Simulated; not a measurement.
# Bands by layer and vacuum level of bilayer InSe, part 2 of 3

Wanted: the bands by layer, the work function or ionisation potential, and valence spectra of bilayer InSe.

What experiments report for this system:
- Band energy, 2L, splitting at Gamma between v and v1 (±3/2): 0.87 eV (micro-ARPES; exfoliated bilayer under graphene; 100 K; Graphene-covered film; difference of two fitted band energies). “Indirect to direct gap crossover in two-dimensional InSe revealed by ARPES”, 2019, arxiv:1901.06943.

DFT, PBE, plane-wave PAW, default files, scalar-relativistic (the session's first sound run).

So far, gap on the k-mesh (eV): step 3 (relaxing the atoms) 1.11.

### 4. Bands by layer (continued)

The DOS has structure finer than the step of the table below, so its rows give means over 1 eV, whole bins alone (the curve runs from -16.3 to 5.70 eV). Peaks (eV: height): total -14.0: 75.8, -11.7: 12.3, -1.7: 11.9, 4.9: 14.5; Se 4p -2.9: 4.74, -2.2: 7.36, -1.7: 9.38, 2.4: 4.08; In 5p -2.9: 2.55, 2.4: 3.60, 4.1: 5.60, 4.9: 8.49; Se 4s -14.3: 2.50, -11.7: 8.80; In 5s -5.6: 5.20, -4.9: 2.09, 2.4: 2.91, 2.8: 2.98.

DOS against E, zero at the valence-band maximum; means over each step; values in states/eV/cell:

| E (eV) | total | Se 4p | In 5p | Se 4s | In 5s | In 4d |
| --- | --- | --- | --- | --- | --- | --- |
| -15 | 0.640 | 0.00284 | 0.00711 | 0.0652 | 9.1e-4 | 0.563 |
| -14 | 39.3 | 0.139 | 0.142 | 0.759 | 0.0467 | 38.2 |
| -13 | 0.926 | 0.00868 | 0.101 | 0.588 | 0.113 | 0.115 |
| -12 | 6.77 | 0.0433 | 0.881 | 4.71 | 0.271 | 0.851 |
| -11 | 0.360 | 5.0e-4 | 0.0424 | 0.262 | 0.00274 | 0.0518 |
| -10 | 0 | 0 | 0 | 0 | 0 | 0 |
| -9 | 0 | 0 | 0 | 0 | 0 | 0 |
| -8 | 0 | 0 | 0 | 0 | 0 | 0 |
| -7 | 0 | 0 | 0 | 0 | 0 | 0 |
| -6 | 3.02 | 0.926 | 0.291 | 0.130 | 1.64 | 0.0115 |
| -5 | 3.13 | 1.32 | 0.444 | 0.126 | 1.22 | 0.00999 |
| -4 | 1.56 | 0.804 | 0.114 | 0.125 | 0.500 | 0.00839 |
| -3 | 4.14 | 2.54 | 1.24 | 0.0894 | 0.225 | 0.0186 |
| -2 | 9.03 | 6.88 | 1.76 | 0.107 | 0.173 | 0.0600 |
| -1 | 5.83 | 4.16 | 1.27 | 0.0435 | 0.273 | 0.0371 |
| 0 | 1.28 | 0.900 | 0.251 | 0.0107 | 0.0910 | 0.00603 |
| 1 | 0.0558 | 0.0175 | 0.00903 | 0.00878 | 0.0197 | 0 |
| 2 | 4.03 | 1.37 | 1.23 | 0.190 | 1.05 | 0.0116 |
| 3 | 3.90 | 1.23 | 1.21 | 0.124 | 1.18 | 0.00854 |
| 4 | 4.43 | 0.737 | 2.66 | 0.218 | 0.238 | 0.00768 |
| 5 | 7.43 | 1.29 | 4.25 | 0.153 | 0.399 | 0.00947 |

Sums over each group's atoms; a table of it gives point samples, which can step over narrow peaks. The DOS of the group by E, zero at the valence-band maximum; 7 of 13 lines; values in states/eV:

| E (eV) | other layers: Se 4p | other layers: Se 4s | layer 1: Se 4p | other layers: In 5p | other layers: In 5s | layer 3: In 5p | layer 2: In 5p |
| --- | --- | --- | --- | --- | --- | --- | --- |
| -15 | 0 | 1.2e-5 | 0 | 0 | 0 | 0 | 0 |
| -14 | 0.175 | 0.189 | 0.0589 | 0.0488 | 0.0174 | 0.0235 | 0.0253 |
| -13 | 0.00151 | 0.184 | 3.4e-4 | 0.0141 | 0.0251 | 0.0115 | 0.00261 |
| -12 | 0.0439 | 3.55 | 0.0153 | 0.475 | 0.171 | 0.227 | 0.248 |
| -11 | 0 | 1.3e-5 | 0 | 0 | 0 | 0 | 0 |
| -10 | 0 | 0 | 0 | 0 | 0 | 0 | 0 |
| -9 | 0 | 0 | 0 | 0 | 0 | 0 | 0 |
| -8 | 0 | 0 | 0 | 0 | 0 | 0 | 0 |
| -7 | 0 | 0 | 0 | 0 | 0 | 0 | 0 |
| -6 | 0.292 | 0.0128 | 0.0788 | 0.0281 | 0.294 | 0.0138 | 0.0143 |
| -5 | 1.27 | 0.0300 | 0.449 | 0.226 | 0.573 | 0.119 | 0.107 |
| -4 | 0.565 | 0.101 | 0.193 | 0.0520 | 0.261 | 0.0261 | 0.0259 |
| -3 | 2.93 | 0.0785 | 0.587 | 0.917 | 0.113 | 0.531 | 0.386 |
| -2 | 4.17 | 0.0748 | 1.45 | 0.691 | 0.0912 | 0.310 | 0.381 |
| -1 | 3.05 | 0.0262 | 1.24 | 0.679 | 0.138 | 0.319 | 0.360 |
| 0 | 0.641 | 0.0134 | 0.199 | 0.0950 | 0.0379 | 0.0614 | 0.0337 |
| 1 | 0.0186 | 0.0123 | 0.0119 | 0.00788 | 0.0171 | 0.00536 | 0.00252 |
| 2 | 0.608 | 0.136 | 0.210 | 0.486 | 0.310 | 0.282 | 0.204 |
| 3 | 0.679 | 0.0727 | 0.213 | 0.633 | 0.426 | 0.329 | 0.304 |
| 4 | 0.846 | 0.273 | 0.319 | 2.32 | 0.162 | 1.16 | 1.17 |
| 5 | 1.64 | 0.153 | 0.548 | 3.74 | 0.374 | 1.90 | 1.84 |

Simulated valence spectra by photon energy, shown to 13 eV, since a deeper line would dwarf them at some energies; the 100 % can be that line's tail at the edge; this run's widths, added to any smearing of the DOS itself: Gaussian 0.1 eV, Lorentzian 0.05 eV plus 0.08 an eV of depth. Intensity against binding energy, zero at the valence-band maximum; values in % of the maximum within 13 eV:

| binding energy (eV) | 21.2 eV | 150 eV | 600 eV | 1486.7 eV | 5950 eV |
| --- | --- | --- | --- | --- | --- |
| -1.0 | 0.848 | 1.48 | 0.891 | 0.982 | 1.33 |
| -0.5 | 1.44 | 2.12 | 1.12 | 1.27 | 1.83 |
| 0.0 | 14.4 | 14.9 | 5.08 | 6.53 | 11.7 |
| 0.5 | 35.6 | 36.6 | 11.5 | 15.1 | 27.8 |
| 1.0 | 56.7 | 57.5 | 17.6 | 22.7 | 40.4 |
| 1.5 | 87.7 | 84.5 | 26.7 | 34.8 | 60.1 |
| 2.0 | 70.9 | 71.3 | 21.9 | 28.3 | 49.7 |
| 2.5 | 51.7 | 53.4 | 16.4 | 21.2 | 38.0 |
| 3.0 | 35.4 | 35.7 | 12.5 | 16.9 | 32.6 |
| 3.5 | 16.2 | 22.3 | 7.43 | 9.90 | 21.8 |
| 4.0 | 10.8 | 17.6 | 5.90 | 7.75 | 17.8 |
| 4.5 | 13.4 | 21.5 | 7.11 | 9.42 | 22.3 |
| 5.0 | 17.3 | 28.4 | 9.11 | 12.3 | 30.6 |
| 5.5 | 16.4 | 37.2 | 11.5 | 16.2 | 47.2 |
| 6.0 | 8.04 | 18.3 | 6.66 | 8.85 | 23.0 |
| 6.5 | 2.28 | 6.81 | 3.72 | 4.31 | 8.01 |
| 7.0 | 1.13 | 4.94 | 3.48 | 3.76 | 5.54 |
| 7.5 | 0.707 | 4.67 | 3.74 | 3.93 | 5.13 |
| 8.0 | 0.498 | 5.00 | 4.25 | 4.42 | 5.44 |
| 8.5 | 0.376 | 5.74 | 5.00 | 5.17 | 6.22 |
| 9.0 | 0.296 | 6.98 | 6.06 | 6.25 | 7.56 |
| 9.5 | 0.241 | 8.96 | 7.57 | 7.84 | 9.72 |
| 10.0 | 0.200 | 12.3 | 9.85 | 10.3 | 13.4 |
| 10.5 | 0.170 | 18.9 | 13.7 | 14.5 | 20.6 |
| 11.0 | - | 34.7 | 21.2 | 23.2 | 38.0 |
| 11.5 | - | 71.3 | 36.9 | 41.9 | 78.8 |
| 12.0 | - | 86.8 | 49.5 | 55.3 | 97.5 |
| 12.5 | - | 80.0 | 62.6 | 65.8 | 88.7 |

Maxima picked by a test of local sharpness, so broad peaks and shoulders can be missing; peaks within 0.45 eV of a curve's cut are left out. Valence peaks, by row:

| photon energy (eV) | binding energy (eV) | height (% of the maximum within 13 eV) | main shell | its share (%) |
| --- | --- | --- | --- | --- |
| 21.2 | 5.575 | 16.99 | Se 4p | 93.37 |
| 21.2 | 4.875 | 18.56 | Se 4p | 95.49 |
| 21.2 | 2.875 | 37.75 | Se 4p | 92.22 |
| 21.2 | 2.175 | 68.7 | Se 4p | 95.28 |
| 21.2 | 1.675 | 100 | Se 4p | 96.58 |
| 21.2 | 0.9746 | 56.71 | Se 4p | 95.42 |
| 21.2 | 0.02464 | 14.64 | Se 4p | 96.28 |
| 150 | 14.02 | 270 | In 4d | 94.99 |
| 150 | 11.92 | 87.41 | Se 4s | 66.1 |
| 150 | 5.575 | 38.48 | In 5s | 41.36 |
| 150 | 4.925 | 29.28 | Se 4p | 55.01 |
| 150 | 2.875 | 38.1 | Se 4p | 79.38 |
| 150 | 2.175 | 68.68 | Se 4p | 87.46 |
| 150 | 1.725 | 100 | Se 4p | 90.78 |
| 150 | 1.025 | 57.61 | Se 4p | 88.06 |
| 150 | 0.02464 | 15.24 | Se 4p | 83.68 |
| 600 | 14.02 | 347 | In 4d | 99.21 |
| 600 | 5.575 | 11.88 | Se 4p | 35.99 |
| 600 | 4.925 | 9.354 | Se 4p | 50.13 |
| 600 | 2.925 | 13.15 | Se 4p | 72.63 |
| 600 | 2.175 | 21.52 | Se 4p | 81.33 |
| 600 | 1.675 | 30 | Se 4p | 85.4 |
| 600 | 0.9746 | 17.64 | Se 4p | 81.32 |
| 600 | 0.02464 | 5.165 | Se 4p | 73.39 |
| 1487 | 14.02 | 339.4 | In 4d | 98.72 |
| 1487 | 5.575 | 16.8 | In 5s | 39.52 |
| 1487 | 4.925 | 12.6 | Se 4p | 47.96 |
| 1487 | 2.925 | 17.73 | Se 4p | 71.5 |
| 1487 | 2.175 | 28.03 | Se 4p | 80.44 |
| 1487 | 1.675 | 38.61 | Se 4p | 84.77 |
| 1487 | 0.02464 | 6.649 | Se 4p | 73.97 |
| 5950 | 14.02 | 283.3 | In 4d | 94.56 |
| 5950 | 11.92 | 98.05 | Se 4s | 66.68 |
| 5950 | 5.575 | 49.05 | In 5s | 60.88 |
| 5950 | 4.925 | 31.06 | In 5s | 50.02 |
| 5950 | 2.925 | 33.98 | Se 4p | 61.01 |
| 5950 | 2.175 | 49.88 | Se 4p | 72.71 |
| 5950 | 1.675 | 66.44 | Se 4p | 78.81 |
| 5950 | 0.02464 | 11.9 | Se 4p | 66.74 |

From the valence-band maximum. Planar mean, electrostatic potential against z:

```
z (Å)  planar mean, electrostatic potential (eV)
    0                                       5.65
    1                                       5.65
    2                                       5.65
    3                                       5.65
    4                                       5.65
    5                                       5.61
    6                                       4.94
    7                                      -1.07
    8                                      -6.05
    9                                      -5.18
   10                                       2.68
   11                                      -4.41
   12                                      -6.49
   13                                      -1.44
   14                                       4.52
   15                                       1.33
   16                                      -3.41
   17                                      -6.83
   18                                       1.21
   19                                    -0.0474
   20                                      -6.84
   21                                      -2.74
   22                                       2.64
   23                                       5.50
   24                                       5.64
   25                                       5.65
   26                                       5.65
   27                                       5.65
   28                                       5.65
```

Shapes are the site's partial DOS without matrix elements, which overweights lines from ligand s bands. The intensity by emission energy less the core level's binding energy, zero at the valence-band maximum; read off at these points; values in % of the unpolarised maximum:

```
emission energy less the core level's binding energy (eV)  Se K-beta valence  Se K-beta valence, E along x  Se K-beta valence, E along y  Se K-beta valence, E along z  Se L3-N1
                                                   -16.00               1.75                          1.75                          1.75                          1.73      10.8
                                                   -15.50               1.99                          2.00                          2.00                          1.97      15.2
                                                   -15.00               2.28                          2.30                          2.30                          2.24      21.6
                                                   -14.50               2.57                          2.60                          2.60                          2.49      29.3
                                                   -14.00               2.79                          2.85                          2.85                          2.67      35.9
                                                   -13.50               2.94                          3.02                          3.02                          2.78      44.7
                                                   -13.00               3.05                          3.14                          3.14                          2.86      61.3
                                                   -12.50               3.18                          3.29                          3.29                          2.97      84.2
                                                   -12.00               3.36                          3.48                          3.48                          3.11      99.6
                                                   -11.50               3.57                          3.71                          3.71                          3.29      90.2
                                                   -11.00               3.84                          4.00                          4.00                          3.53      62.8
                                                   -10.50               4.22                          4.41                          4.41                          3.85      39.3
                                                   -10.00               4.74                          4.97                          4.97                          4.29      25.2
                                                    -9.50               5.44                          5.73                          5.73                          4.85      17.2
                                                    -9.00               6.36                          6.75                          6.75                          5.58      12.5
                                                    -8.50               7.61                          8.15                          8.15                          6.54      9.56
                                                    -8.00               9.33                          10.1                          10.1                          7.82      7.72
                                                    -7.50               11.7                          12.8                          12.8                          9.55      6.62
                                                    -7.00               15.2                          16.8                          16.8                          11.9      6.19
                                                    -6.50               19.9                          22.3                          22.3                          15.2      6.63
                                                    -6.00               25.9                          29.1                          29.1                          19.4      8.25
                                                    -5.50               32.0                          35.9                          35.9                          24.1      9.60
                                                    -5.00               37.6                          41.6                          41.6                          29.7      8.87
                                                    -4.50               43.3                          46.2                          46.2                          37.4      8.12
                                                    -4.00               50.6                          51.6                          51.6                          48.7      7.84
                                                    -3.50               61.4                          60.3                          60.3                          63.5      7.45
                                                    -3.00               75.2                          72.5                          72.5                          80.6      6.78
                                                    -2.50               89.3                          85.2                          85.2                          97.6      6.31
                                                    -2.00               98.8                          93.4                          93.4                           110      6.10
                                                    -1.80              100.0                          94.2                          94.2                           111      5.89
                                                    -1.70               99.9                          93.9                          93.9                           112      5.73
                                                    -1.50               98.2                          92.0                          92.0                           111      5.32
                                                    -1.00               87.0                          79.9                          79.9                           101      4.07
                                                    -0.50               69.6                          61.6                          61.6                          85.6      3.03
                                                     0.00               51.5                          43.9                          43.9                          66.7      2.18
                                                     0.50               36.6                          30.8                          30.8                          48.1      1.58
                                                     1.00               26.0                          22.1                          22.1                          33.8      1.24
```

Sums over each group's atoms; left-over states aren't shared out by site. Site centres, by row:

```
       group  element  shell  occupied states  centre of occupied part (eV)  centre up to the window's top (eV)
     layer 1       Se     4s            1.753                        -11.49                              -10.09
     layer 1       Se     4p            4.438                        -2.385                              -1.176
     layer 2       In     5s            1.137                        -5.331                              -2.077
     layer 2       In     5p            1.622                        -4.166                               0.803
     layer 2       In     4d            9.987                        -13.95                              -13.93
     layer 3       In     5s            1.141                        -5.334                              -2.101
     layer 3       In     5p            1.645                        -4.174                              0.7811
     layer 3       In     4d            9.986                        -13.96                              -13.95
other layers       Se     4s            5.264                         -11.5                              -10.12
other layers       Se     4p            13.29                        -2.446                              -1.217
other layers       In     5s            2.278                        -5.333                              -2.089
other layers       In     5p            3.266                         -4.17                               0.792
other layers       In     4d            19.97                        -13.96                              -13.94
```

Window up to 5.7 eV. Shell moments, by row:

| element | shell | occupied states an atom | centre of occupied part (eV) | rms width of occupied part (eV) | centre up to the window's top (eV) | rms width up to the window's top (eV) |
| --- | --- | --- | --- | --- | --- | --- |
| Se | 4s | 1.754 | -11.5 | 2.594 | -10.12 | 5.007 |
| Se | 4p | 4.432 | -2.431 | 1.842 | -1.207 | 2.938 |
| In | 5s | 1.139 | -5.333 | 2.736 | -2.089 | 4.636 |
| In | 5p | 1.633 | -4.17 | 4.013 | 0.792 | 4.863 |
| In | 4d | 9.987 | -13.96 | 0.82 | -13.94 | 0.9797 |

Broadened DOS, unweighted empty DOS against E, zero at the valence-band maximum; read off at these points:

E (eV), broadened DOS, unweighted empty DOS (states/eV/cell) and a bar:
```
    -0.95       0.00 
    -0.75       0.00 
    -0.55       0.00 
    -0.35       0.00 
    -0.15       0.00 
    -0.05       0.00 
     0.15       0.00 
     0.35       0.00 
     0.55       0.00 
     0.75       0.03 
     0.95       0.08 
     1.15       0.11 
     1.35       0.15 
     1.55       0.46 #
     1.75       1.30 ####
     1.95       2.87 #########
     2.25       6.44 ###################
     2.45       7.68 #######################
     2.65       6.70 ####################
     2.85       4.89 ###############
     3.05       3.43 ##########
     3.25       2.27 #######
     3.45       1.49 ####
     3.65       2.17 #######
     3.85       4.39 #############
     4.05       6.07 ##################
     4.35       5.65 #################
     4.55       6.49 ###################
     4.75       8.91 ###########################
     4.95       9.98 ##############################
     5.15       7.63 #######################
```

Recipe: projected DOS times atomic cross section and asymmetry factor (unpolarised light, 60° from the beam), occupied states only, Fermi edge at 300 K, a Lorentzian width of 0.05 eV growing by 0.08 eV per eV of binding energy, and a resolution of 0.1 eV. Each atom is damped by exp[−depth/(λ cos θ)], θ = 60° from the normal, λ from the universal curve. Curves are cut 10 eV under the photon energy, above any shell that the free atom's threshold puts out of reach, or at the lower edge of the window: 10.7 eV at 21.2 eV, 16.3 eV at 150 eV, 16.3 eV at 600 eV, 16.3 eV at 1486.7 eV and 16.3 eV at 5950 eV. Matrix elements of the solid and inelastic losses aren't modelled, nor non-dipole terms, which matter above 3 keV.

How the area divides among the shells (%):

```
shell  21.2 eV  150 eV  600 eV  1486.7 eV  5950 eV
Se 4s      0.0    16.3     3.5        5.4     18.3
Se 4p     95.2    21.0     6.9        8.7     12.6
In 5s      0.1     3.5     1.0        1.6      6.5
In 5p      4.7     1.4     0.6        1.1      2.8
In 4d      0.0    57.8    87.9       83.2     59.9
```

Regions along c: top from 18.4 to 25.1 Å, middle from 11.6 to 16.9 Å.

States with weight above 0.08 nearest the zero at K of the zone, within the window kept, -5.9 to 4.8 eV (levels that the program groups as degenerate share a row):

```
E (eV)  weight, total  weight, top  weight, middle
 -3.49           1.00         0.10            0.68
 -3.30           1.00         0.33            0.26
 -3.12           1.00         0.40            0.18
 -2.96           1.00         0.17            0.56
 -2.11           2.00         0.32            0.96
 -1.68           2.00         0.75            0.36
 -1.22           2.00         0.44            0.65
  2.12           1.00         0.21            0.23
  2.42           1.00         0.28            0.16
  2.81           2.00         0.49            0.59
```

States with weight above 0.08 nearest the zero at Γ of the zone, within the window kept, -5.9 to 4.8 eV (levels that the program groups as degenerate share a row):

| E (eV) | weight, total | weight, top | weight, middle |
| --- | --- | --- | --- |
| -0.89 | 2.00 | 0.04 | 1.79 |
| -0.74 | 2.00 | 0.76 | 0.44 |
| -0.73 | 1.00 | 0.22 | 0.39 |
| -0.71 | 2.00 | 0.96 | 0.08 |
| -0.65 | 2.00 | 0.24 | 1.42 |
| -0.01 | 1.00 | 0.31 | 0.29 |
| 1.11 | 1.00 | 0.29 | 0.35 |
| 1.81 | 1.00 | 0.27 | 0.34 |
| 2.56 | 1.00 | 0.28 | 0.37 |
| 2.58 | 1.00 | 0.14 | 0.62 |

States with weight above 0.08 nearest the zero at M of the zone, within the window kept, -5.9 to 4.8 eV (levels that the program groups as degenerate share a row):

```
E (eV)  weight, total  weight, top  weight, middle
 -1.97           1.00         0.34            0.27
 -1.95           1.00         0.06            0.80
 -1.76           1.00         0.36            0.23
 -1.72           1.00         0.13            0.56
 -1.68           1.00         0.45            0.10
 -1.55           1.00         0.14            0.65
 -1.39           1.00         0.30            0.19
 -1.05           1.00         0.26            0.28
  1.80           1.00         0.22            0.42
  1.85           1.00         0.22            0.29
```

The largest force component on a free atom is 0.099 eV/Å. The relaxation held a dispersion term that this run leaves out, so the two needn't agree; the term doesn't enter the levels.

Run time: 22 s on 4 threads of Arm Neoverse V2, shared host (SCF, states at listed k-points and DOS, PBE, InSe, 8 atoms, k-mesh 6×6×1, cutoff 420 eV).

(Part 2 of 3 ends here.)

[Logs are printed without paths, hosts, clocks, repeated set-up lines and the standing remarks that a program may print on its own settings, such as how far it seeks lower states.]

[Hosts, paths, dates, database ids (printed as entryN), source tags and the programs' standing remarks are cut or masked in the printed files.]

[Maps of the electrostatic potential energy from the program leave out the sawtooth potential of an applied field or a dipole correction, so their vacuum need not be flat; work functions include it.]
